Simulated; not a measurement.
# MgF2 (Sellaite): how G0W0 depends on its starting point

Aim: G0W0 for MgF2 (Sellaite) on several starting functionals, at one mesh, band count and screening cutoff.

Main program and level: unnamed code; G0W0 on several functionals, plane waves, PAW.

In doubt: masses and optical values from hybrid runs of this build are listed as unsure (steps 3, 4), which bears on the screening that GW takes from such a start.

### 1. Starting point

The structure is tetragonal, space group P4_2/mnm (No. 136). Conventional cell: a = 4.625 Å, b = 4.625 Å, c = 3.052 Å, α = 90.00°, β = 90.00°, γ = 90.00°. Nearest to Mg lie 6 F at 1.98 to 2.00 Å. Nearest to F lie 3 Mg at 1.98 to 2.00 Å. Farther neighbours and most contacts between anions are not listed.

The cell and positions come from the Crystallography Open Database and are kept as given unless a step says otherwise.

### 2. G0W0 on PBE

Now the one-shot GW correction: screening in the RPA, then the self-energy of the levels asked for. This step takes hard PAW files.

This step: G0W0 on PBE, plane waves, PAW.

input.yaml reads:

```yaml
crystal:
  lattice:
    - [4.625, 0.0, 0.0]
    - [0.0, 4.625, 0.0]
    - [0.0, 0.0, 3.052]
  atoms:
    - { symbol: Mg, position: [0.0, 0.0, 0.0] }
    - { symbol: Mg, position: [0.5, 0.5, 0.5] }
    - { symbol: F, position: [0.303, 0.303, 0.0] }
    - { symbol: F, position: [0.197, 0.803, 0.5] }
    - { symbol: F, position: [0.697, 0.697, 0.0] }
    - { symbol: F, position: [0.803, 0.197, 0.5] }
kpoints:
  mp_grid: { grid: [4, 4, 6] }
hamiltonian:
  xc: pbe
  pseudopotentials: { kind: paw, source: dft }
scf:
  occupations: { method: fixed }
gw:
  n_empty_bands: 388
  ecut_chi: 190.0
  qp_bands: [v2, c2]
  qp_kpoints: band_edges
  screening: { model: contour_deformation }
```

The run is started by

```console
dft run input.yaml --threads 4 --pin off --max-ram 138240MiB --backend cuda --events-out ev --progress --plain --runs-dir out --devices 1 --max-vram 26GiB
```

Numbers of over 12 decimals in the logs are rounded to 6 here.

Log:

```text
GPUs: using 1 of 1 available (devices: 1).
Engine: dft, x86_64-unknown-linux-gnu
Pseudopotentials: kind: paw
Pseudopotential: Mg, paw, valence charge 10, recommended cutoff 620 eV (normal), Mg.paw
Pseudopotential: F, paw, valence charge 7, recommended cutoff 1050 eV (normal), F.paw
Functional definition: PBE
  parameter kappa = 0.804
  parameter beta = 0.066725
  exchange = pbe_x(kappa = kappa, mu = beta*pi^2/3)
  correlation = pbe_c(beta = beta)
device memory: the entry about to start is reckoned to put 2.1 GiB on a device that reports 72.9 GiB free (of which the cap on the GPU budget leaves the run 26.0 GiB)
GPU FFT provider: cuFFT
GPU libraries: cuBLAS 13.8.2, cuFFT 12.4.0, cuSOLVER 12.3.4
Crystal: 6 atoms, lattice volume = 65.284 Å³
Basis set: ecut = 1050 eV, 5049 PW (Γ)
Bands: 30, of which v1, the nominal top of the filled ones, is band 24 counted from 1 (23 counted from 0)
Symmetry: 16 space group operations
Space group: P42/mnm (ITA 136), of the structure as read, at distance tolerance 4.0e-5 Å
k-points: 24 of 96
Non-local potential: Mg, projectors of the file, l = 0: 2, l = 1: 3, l = 2: 1, l = 3: 1
Non-local potential: F, projectors of the file, l = 0: 2, l = 1: 2, l = 2: 1
PAW form: soft (Blöchl's): semilocal exchange-correlation on the pseudo side does not see the compensation charge
PAW one-centre angular grid: Mg, 194 points (default); XC on 64 Gauss nodes
PAW one-centre angular grid: F, 110 points (default); XC on 64 Gauss nodes
Initial density: superposition of atomic densities (chi_scale 0.1, normalization cell, long waves kept (reshape's long-wave potential 0.01 eV rms))
Initial wavefunctions: pseudopotential atomic-orbital guess
GPU buffer pool allocated for 90000 grid points (all kernels)
GPU transforms: local potential and band sums: pruned to the plane-wave sphere, on 50×50×36
Functional: x = pbe(κ = 0.804, μ = 0.219515), c = pbe(β = 0.066725)
SCF iter   1: F=—  HF=-7094.295057 eV  |F-HF|=—  |Δ(HF+E_count)|=         —  Δρ=1.23e-1  dr2=6.06e0  ethr=3.10e-3  ⟨swp⟩=4.8  Hψ=2942  notcnv=0  defer=87
preconditioner: auto → Resta (q_TF=auto, 2.592 Å⁻¹)  ε∞=2.9  [insulator: Δε(μ)=5.833 eV  Ē_g=18.809 eV  n_scr=18 (ndim 8)  ℏωp=26.0 eV  f_vac=0.001  ε∞_Penn≈2.9]
SCF iter   2: F=—  HF=-7091.764978 eV  |F-HF|=—  |Δ(HF+E_count)|=    2.53e0  Δρ=4.80e-2  dr2=1.31e0  ethr=3.10e-3  ⟨swp⟩=3.0  Hψ=1640  notcnv=0  defer=82
SCF iter   3: F=—  HF=-7091.237480 eV  |F-HF|=—  |Δ(HF+E_count)|=   5.27e-1  Δρ=1.90e-2  dr2=2.15e-1  ethr=2.72e-3  ⟨swp⟩=2.7  Hψ=1259  notcnv=0  defer=91
SCF iter   4: F=—  HF=-7091.159069 eV  |F-HF|=—  |Δ(HF+E_count)|=   7.84e-2  Δρ=5.79e-3  dr2=2.03e-2  ethr=4.47e-4  ⟨swp⟩=2.7  Hψ=1052  notcnv=0  defer=91
SCF iter   5: F=—  HF=-7091.156502 eV  |F-HF|=—  |Δ(HF+E_count)|=   2.57e-3  Δρ=1.51e-3  dr2=9.91e-4  ethr=4.22e-5  ⟨swp⟩=2.0  Hψ=1243  notcnv=0  defer=92
SCF iter   6: F=—  HF=-7091.157516 eV  |F-HF|=—  |Δ(HF+E_count)|=   1.01e-3  Δρ=1.59e-4  dr2=1.16e-5  ethr=2.07e-6  ⟨swp⟩=2.0  Hψ=1105  notcnv=0  defer=92
SCF iter   7: F=—  HF=-7091.157545 eV  |F-HF|=—  |Δ(HF+E_count)|=   2.93e-5  Δρ=4.04e-5  dr2=5.51e-7  ethr=2.41e-8  ⟨swp⟩=2.1  Hψ=1245  notcnv=0  defer=91
SCF iter   8: F=-7091.157546 eV  HF=-7091.157546 eV  |F-HF|=2.52e-8  |Δ(HF+E_count)|=   5.63e-7  Δρ=4.85e-6  dr2=1.39e-8  ethr=2.08e-10  ⟨swp⟩=9.1  Hψ=3065  notcnv=0
SCF 1 converged in 8 iterations: F = -7091.157546 eV  dr2 = 1.39e-8
  greatest PAW one-centre occupation: 0.986 electrons in one spin orbital (limit 2), on the Mg atom at site 0 (counted from 0), in its partial waves of l = 0
device memory: the entry about to start is reckoned to put 2.0 GiB (of the 2.3 GiB reckoned in all, the device holds 0.3 GiB already) on a device that reports 72.6 GiB free (of which the cap on the GPU budget leaves the run 25.8 GiB)
NSCF: frozen V_eff on 24 k-points, pencils in batches of 32, up to order 120
the band table was solved once the SCF had ended and its energy, with any forces and stress, was formed, with the checks that follow a solve (2973 applications of the Hamiltonian). They found nothing against the state; the energy, forces and stress were not computed again (output.eigenvalues in the input reference)
device memory: the entry about to start is reckoned to put 7.1 GiB on a device that reports 72.9 GiB free (of which the cap on the GPU budget leaves the run 26.0 GiB)
NSCF: frozen V_eff on 24 k-points
G₀W₀ screening: q 1/24
[... further progress lines ...]
SCF converged after 8 iterations
Free energy (F): -7091.157546 eV
Harris-Foulkes:  -7091.157546 eV  (|F-HF|=2.52e-8)
Internal energy: -7091.157546 eV  (E = F + TS)
E sigma→0 (E₀):  -7091.157546 eV
Fermi energy:    2.379683 eV
--- Per-component energies (eV) ---
  E_band       = -821.010833
  E_kinetic    = 1708.895496
  E_local      = -5983.929687  (includes V_loc(G=0)·N_el)
  E_nonlocal   = 440.872787
  E_hartree    = 1946.443380
  E_xc         = -553.522302
  E_vxc        = -710.001790  (∫ρ·V_xc dr)
  E_paw        = -1250.352692  (= ΣΔE_a)
  E_vpaw       = -169.736442  (= ΣTr[D̂ρ^β])
  E_aug_tail   = 0.000296  (compensation charges beyond the density's cutoff)
  E_ewald      = -3399.564823
  E_smearing   = -0.000000  (= −TS)
  E_closure    = -0.000000  (closes the sum)
  Σ components = -7091.157546   (vs F -7091.157546, Δ=0.00e0)
--- Band table (eV; the first three rows and the last of 24) ---
  k-point 0: bands = [... 20 lower, 1.6598, 2.0623, 2.0623, 2.3797, 9.5025, 14.6581, 14.6581, 16.1510, ... 2 higher]
  k-point 1: bands = [... 20 lower, 1.1755, 1.9708, 1.9708, 2.2454, 10.2997, 15.2626, 15.2626, 16.4486, ... 2 higher]
  k-point 2: bands = [... 20 lower, 0.7934, 1.7283, 1.7283, 1.8448, 12.1279, 16.0230, 16.5743, 16.5743, ... 2 higher]
  k-point 23: bands = [... 20 lower, 1.7730, 1.7730, 1.9031, 1.9031, 15.7204, 15.7204, 15.7279, 15.7279, ... 2 higher]
--- G₀W₀: contour deformation, 6 samples at zero and on the imaginary axis and 3 off it, 96 q-points, 388 empty bands' worth ---
  eigenvalues of the whole cell's RPA ε∞ on this k-mesh (on a slab, of 1 + 4πα/V) = 1.9317, 1.9317, 1.9625; static W/v taken at q = 0 is 0.514907
  gw.qp_kpoints: band_edges: 13 of 24 stored k-points solved, in 1 pass; an edge of the gap read off the rows below is read off those points alone
    valence top: of the k-points left out ik 18 came nearest to being solved in a further pass, in band 23 (counted from 1, as in the quasiparticle table): it holds the edge there only if its correction is more favourable than any solved in that band by at least 0.492 eV; those differ by 0.152 eV
    conduction bottom: of the k-points left out ik 2 came nearest to being solved in a further pass, in band 25 (counted from 1, as in the quasiparticle table): it holds the edge there only if its correction is more favourable than any solved in that band by at least 2.625 eV; those differ by 0.532 eV
    ik  band        ε_KS         Σx   Σc(E_QP)       V_xc       Z   E_QP_lin       E_QP  E_QP is
     0    23      2.0623   -32.2746     5.0750   -24.3648  0.8165    -0.8377    -0.7726  root
     0    24      2.3797   -32.4723     5.2027   -24.4188  0.8146    -0.5385    -0.4711  root
     0    25      9.5025    -7.3975    -3.1336   -11.9964  0.8935    10.9758    10.9678  root
     0    26     14.6581    -5.7070    -3.5216   -10.8615  0.8885    16.3039    16.2909  root
     1    23      1.9708   -32.1368     5.0909   -24.1878  0.8161    -0.9545    -0.8873  root
     1    24      2.2454   -32.2432     5.2027   -24.1622  0.8145    -0.7026    -0.6329  root
     1    25     10.2997    -8.2387    -3.0912   -12.8821  0.8887    11.8611    11.8519  root
     1    26     15.2626    -6.1674    -3.5513   -11.4303  0.8843    16.9892    16.9741  root
     3    23      1.5302   -31.3332     5.2106   -23.1360  0.8133    -1.5371    -1.4564  root
     3    24      1.5302   -31.3332     5.2106   -23.1360  0.8133    -1.5371    -1.4564  root
     3    25     14.2451    -8.8302    -3.3981   -14.1331  0.8750    16.1686    16.1498  root
     3    26     14.2451    -8.8302    -3.3981   -14.1331  0.8750    16.1686    16.1498  root
     4    23      2.0196   -32.1743     5.0960   -24.2254  0.8160    -0.9002    -0.8333  root
     4    24      2.2341   -32.2179     5.1910   -24.1531  0.8146    -0.7090    -0.6396  root
     4    25     10.2450    -8.1900    -3.0872   -12.8199  0.8890    11.7969    11.7877  root
     4    26     13.6738    -7.6309    -3.3824   -12.7697  0.8825    15.4450    15.4301  root
     5    23      1.9322   -32.0291     5.1143   -24.0379  0.8156    -1.0139    -0.9448  root
     5    24      2.1634   -32.1520     5.1952   -24.0702  0.8145    -0.7937    -0.7233  root
     5    25     10.9337    -8.6083    -3.1035   -13.3323  0.8858    12.5648    12.5542  root
     5    26     14.2192    -8.0097    -3.4136   -13.2500  0.8790    16.0626    16.0457  root
     6    23      1.7410   -31.8287     5.1020   -23.8211  0.8156    -1.2359    -1.1645  root
     6    24      1.8963   -31.7347     5.1935   -23.6043  0.8143    -1.1155    -1.0406  root
     6    25     12.5715    -8.9007    -3.2328   -13.9125  0.8802    14.3649    14.3505  root
     6    26     15.4364    -8.1070    -3.5058   -13.5153  0.8743    17.3592    17.3390  root
[...]
17    23      1.8904   -31.8609     5.1657   -23.7822  0.8146    -1.0953    -1.0225  root
    17    24      1.8904   -31.8609     5.1657   -23.7822  0.8146    -1.0953    -1.0225  root
    17    25     12.9129    -8.8431    -3.2680   -13.9158  0.8796    14.7327    14.7175  root
    17    26     12.9129    -8.8431    -3.2680   -13.9158  0.8796    14.7327    14.7175  root
    23    23      1.9031   -31.9665     5.1253   -23.9407  0.8154    -1.0683    -0.9974  root
    23    24      1.9031   -31.9665     5.1253   -23.9407  0.8154    -1.0683    -0.9974  root
    23    25     15.7204    -7.1399    -3.8242   -12.9612  0.8854    17.7379    17.7174  root
    23    26     15.7204    -7.1399    -3.8242   -12.9612  0.8854    17.7379    17.7174  root
```

Wall time 35 s (1 × NVIDIA H100 80GB HBM3 (shared by 3 runs) with 4 threads of AMD EPYC 7R13 (Zen 3), shared host); peak memory 2.6 GiB.

Reading the cycles: dr2 is the Hartree energy of the density residual (eV), the measure of convergence; HF is the Harris–Foulkes estimate of the energy, which meets the free energy F at convergence.

This step gave:

* bands summed: 412
* RPA ε∞ on this mesh (eigenvalues): 1.932, 1.932, 1.963
* plane waves in the screening matrix: 383
* q-points in the mesh: 96
* G0W0 gap on the mesh: 11.44 eV
* k of the valence top: 0, 0, 0
* k of the conduction bottom: 0, 0, 0
* starting gap on the mesh: 7.123 eV
* Z at the valence top: 0.8146
* Z at the conduction bottom: 0.8935
* least direct G0W0 gap on the computed points: 11.44 eV

The gap on the mesh goes from 7.12 eV to 11.44 eV, a correction of +4.32 eV. Between the two edge states, bare exchange in place of the xc potential would open the gap by 12.65 eV, and correlation takes back 8.34 eV.

### 3. G0W0 on HSE06

One-shot GW remembers its start. Another functional's orbitals and levels show by how much.

This step: G0W0 on HSE06, plane waves, PAW.

Edit input.yaml of step 2 so:

```diff
@@ -15,3 +15,3 @@
 hamiltonian:
-  xc: pbe
+  xc: hse06
   pseudopotentials: { kind: paw, source: dft }
```

Log:

```text
GPUs: using 1 of 1 available (devices: 1).
[...]
davidson cushion auto → on  (no smearing: the cushion is to keep the highest requested band from converging to the state above it; pin scf.eigensolver.cushion to override)
[...]
GPU FFT provider: cuFFT
GPU libraries: cuBLAS 13.8.2, cuFFT 12.4.0, cuSOLVER 12.3.4
Crystal: 6 atoms, lattice volume = 65.284 Å³
Basis set: ecut = 1050 eV, 5049 PW (Γ)
Bands: 30, of which v1, the nominal top of the filled ones, is band 24 counted from 1 (23 counted from 0)
[... 1 set-up line as in the run before ...]
[...]
k-points: 24 of 96
[...]
GPU buffer pool allocated for 90000 grid points (all kernels)
[...]
SCF iter   1: F=—  HF=-7094.244893 eV  |F-HF|=—  |Δ(HF+E_count)|=         —  Δρ=1.23e-1  dr2=6.07e0  ethr=1.00e-1  ⟨swp⟩=5.8  Hψ=2351  notcnv=0
[...]
SCF iter   5: F=-7091.155856 eV  HF=-7091.155782 eV  |F-HF|=7.40e-5  |Δ(HF+E_count)|=   6.22e-4  Δρ=5.49e-4  dr2=1.19e-4  ethr=1.65e-5  ⟨swp⟩=3.0  Hψ=2018  notcnv=0
SCF 1 stopped early in 5 iterations: F = -7091.155856 eV  dr2 = 1.19e-4
[...]
GPU FFT provider: cuFFT
GPU libraries: cuBLAS 13.8.2, cuFFT 12.4.0, cuSOLVER 12.3.4
[...]
GPU buffer pool allocated for 90000 grid points (all kernels)
[...]
Free energy (F): -7091.374742 eV
Frozen-core exchange: fock
[...]
Internal energy: -7091.374742 eV  (E = F + TS)
E sigma→0 (E₀):  -7091.374742 eV
Fermi energy:    0.593733 eV
[...]
--- Band table (eV; the first three rows and the last of 24) ---
  k-point 0: bands = [... 20 lower, -0.0809, 0.3036, 0.3036, 0.5937, 10.0254, 15.2869, 15.2869]
  k-point 1: bands = [... 20 lower, -0.5628, 0.2038, 0.2038, 0.4528, 10.8338, 15.9181, 15.9181]
  k-point 2: bands = [... 20 lower, -0.9967, -0.0635, -0.0635, 0.0351, 12.7242, 16.7347, 17.2841]
  k-point 23: bands = [... 20 lower, -0.0497, -0.0497, 0.1202, 0.1202, 16.2921, 16.2921, 16.4998]
  guard bands above this table: 3 of the run's 30 bands. The solve was not asked for them (output.publish_guard_bands: true or output.eigenvalues: true publishes all)
[...]
0    23      0.3036   -32.3019     4.3468   -26.2253  0.8455    -1.4418    -1.4262  root
     0    24      0.5937   -32.4714     4.4572   -26.2846  0.8438    -1.1518    -1.1358  root
     0    25     10.0254    -6.9704    -2.9065   -11.1595  0.9119    11.3122    11.3080  root
     0    26     15.2869    -5.3899    -3.1994    -9.9487  0.9086    16.6523    16.6463  root
     1    23      0.2038   -32.1709     4.3550   -26.0675  0.8452    -1.5606    -1.5446  root
     1    24      0.4528   -32.2564     4.4529   -26.0497  0.8438    -1.3176    -1.3010  root
     1    25     10.8338    -7.6391    -2.8789   -11.8734  0.9084    12.1941    12.1891  root
     1    26     15.9181    -5.8087    -3.2186   -10.4457  0.9053    17.3433    17.3365  root
[...]
23    23      0.1202   -31.9940     4.3801   -25.8317  0.8446    -1.6790    -1.6619  root
    23    24      0.1202   -31.9940     4.3801   -25.8317  0.8446    -1.6790    -1.6619  root
    23    25     16.2921    -4.1974    -3.0980    -8.4824  0.9116    17.4836    17.4791  root
    23    26     16.2921    -4.1974    -3.0980    -8.4824  0.9116    17.4836    17.4791  root
```

Elapsed: 2.1 min, on 1 × NVIDIA H100 80GB HBM3 (shared by 3 runs) with 4 threads; peak memory 3.4 GiB; 3.1 min of CPU time.

This step gave:

| Quantity | Value |
| --- | --- |
| bands summed | 412 |
| RPA ε∞ on this mesh (eigenvalues) | 1.765, 1.765, 1.790 |
| plane waves in the screening matrix | 383 |
| q-points in the mesh | 96 |
| G0W0 gap on the mesh | 12.44 eV |
| k of the valence top | 0, 0, 0 |
| k of the conduction bottom | 0, 0, 0 |
| starting gap on the mesh | 9.432 eV |
| Z at the valence top | 0.8438 |
| Z at the conduction bottom | 0.9119 |
| least direct G0W0 gap on the computed points | 12.44 eV |

Against the run with 4×4×6 mesh, 388 empty bands, screening to 190 eV, hard PAW files on PBE, the gap moves by +1.00 eV, while the start moved by +2.31 eV.

### 4. G0W0 on PBE0

This step: G0W0 on PBE0, plane waves, PAW.

Edit input.yaml of step 3 so:

```diff
@@ -15,3 +15,3 @@
 hamiltonian:
-  xc: hse06
+  xc: pbe0
   pseudopotentials: { kind: paw, source: dft }
```

Log:

```text
GPUs: using 1 of 1 available (devices: 1).
[...]
GPU FFT provider: cuFFT
GPU libraries: cuBLAS 13.8.2, cuFFT 12.4.0, cuSOLVER 12.3.4
Crystal: 6 atoms, lattice volume = 65.284 Å³
Basis set: ecut = 1050 eV, 5049 PW (Γ)
Bands: 30, of which v1, the nominal top of the filled ones, is band 24 counted from 1 (23 counted from 0)
[... 1 set-up line as in the run before ...]
[...]
k-points: 24 of 96
[...]
1    25     11.1898    -7.6391    -2.8074   -11.5152  0.9124    12.2614    12.2586  root
     1    26     16.2787    -5.8095    -3.1338   -10.0829  0.9096    17.4221    17.4183  root
[...]
23    23     -0.2980   -31.9934     4.2421   -26.2482  0.8509    -1.8119    -1.8011  root
    23    24     -0.2980   -31.9934     4.2421   -26.2482  0.8509    -1.8119    -1.8011  root
    23    25     16.6534    -4.1964    -3.0171    -8.1178  0.9157    17.5601    17.5578  root
    23    26     16.6534    -4.1964    -3.0171    -8.1178  0.9157    17.5601    17.5578  root
[key lines of the parts left out:]
Free energy (F): -7092.138638 eV
Fermi energy:    0.176272 eV
```

Wall time 1.9 min (1 × NVIDIA H100 80GB HBM3 (shared by 3 runs) with 4 threads); peak memory 3.3 GiB; 2.7 min of CPU time.

This step gave:

* bands summed: 412
* RPA ε∞ on this mesh (eigenvalues): 1.738, 1.738, 1.762
* plane waves in the screening matrix: 383
* G0W0 gap on the mesh: 12.65 eV
* k of the valence top: 0, 0, 0
* k of the conduction bottom: 0, 0, 0
* starting gap on the mesh: 10.20 eV
* least direct G0W0 gap on the computed points: 12.65 eV

Against the run with 4×4×6 mesh, 388 empty bands, screening to 190 eV, hard PAW files on HSE06, the gap moves by +0.21 eV, while the start moved by +0.77 eV.

### 5. The starts together

All on the 4×4×6 mesh with 388 empty bands and screening to 190 eV. Times are wall times on 1 × NVIDIA H100 80GB HBM3 (shared by 3 runs) with 4 threads of AMD EPYC 7R13 (Zen 3), shared host, good to a factor of about two.

```tsv
start	starting gap (eV)	shift (eV)	G0W0 gap (eV)	RPA ε∞ (harmonic mean)	Z (valence, conduction)	time
PBE	7.12	+4.32	11.44	1.94	0.81, 0.89	35 s
HSE06	9.43	+3.01	12.44	1.77	0.84, 0.91	2.1 min
PBE0	10.20	+2.45	12.65	1.75	0.85, 0.92	1.9 min
```

The parts of the quasiparticle energy at the two band edges (eV; QP = start + Σx + Σc − Vxc):

```tsv
run	edge	start	Σx	Σc	Vxc	Z	QP
PBE	valence top	2.38	-32.47	5.20	-24.42	0.81	-0.47
PBE	conduction bottom	9.50	-7.40	-3.13	-12.00	0.89	10.97
HSE06	valence top	0.59	-32.47	4.46	-26.28	0.84	-1.14
HSE06	conduction bottom	10.03	-6.97	-2.91	-11.16	0.91	11.31
PBE0	valence top	0.18	-32.47	4.32	-26.70	0.85	-1.27
PBE0	conduction bottom	10.38	-6.98	-2.84	-10.81	0.92	11.38
```

For a hybrid start, Vxc holds its share of exact exchange.

### 6. Results

- G0W0@PBE: 11.44 eV (start 7.12 eV)
- G0W0@HSE06: 12.44 eV (start 9.43 eV)
- G0W0@PBE0: 12.65 eV (start 10.20 eV)
- known limits: not at the basis limit

In words: The starting gaps span 3.08 eV and the G0W0 gaps 1.21 eV. Between PBE and PBE0, 1.21 eV of the 3.08 eV survives, 39 %. PBE0 screens less than PBE (ε∞ 1.75 against 1.94). Of the 1.21 eV by which its G0W0 gap is higher, the correlation part gives +1.18 eV, and exchange with the one-particle terms, which follow the orbitals, +0.03 eV. The smallest correction, +2.45 eV, is on PBE0, the start nearest to reproducing itself. Bands and cutoff are finite, so the gap is not at the basis limit. The miss can reach some tenths of an eV and take either sign; the mesh is an error of its own.

[Paths, hosts, dates, memory and timing lines, banners, echoed tables and standing remarks are left out of the program output.]

[Logs are printed without paths, hosts, clocks, repeated set-up lines and the standing remarks that a program may print on its own settings, such as how far it seeks lower states.]

[Runs of the session that timed out or met a known fault of the program may be left out.]

[Cells called generated may have been cut or substituted from an entry of the Crystallography Open Database or the Materials Project.]

[Hosts, paths, dates, database ids (printed as entryN), source tags and the programs' standing remarks are cut or masked in the printed files.]
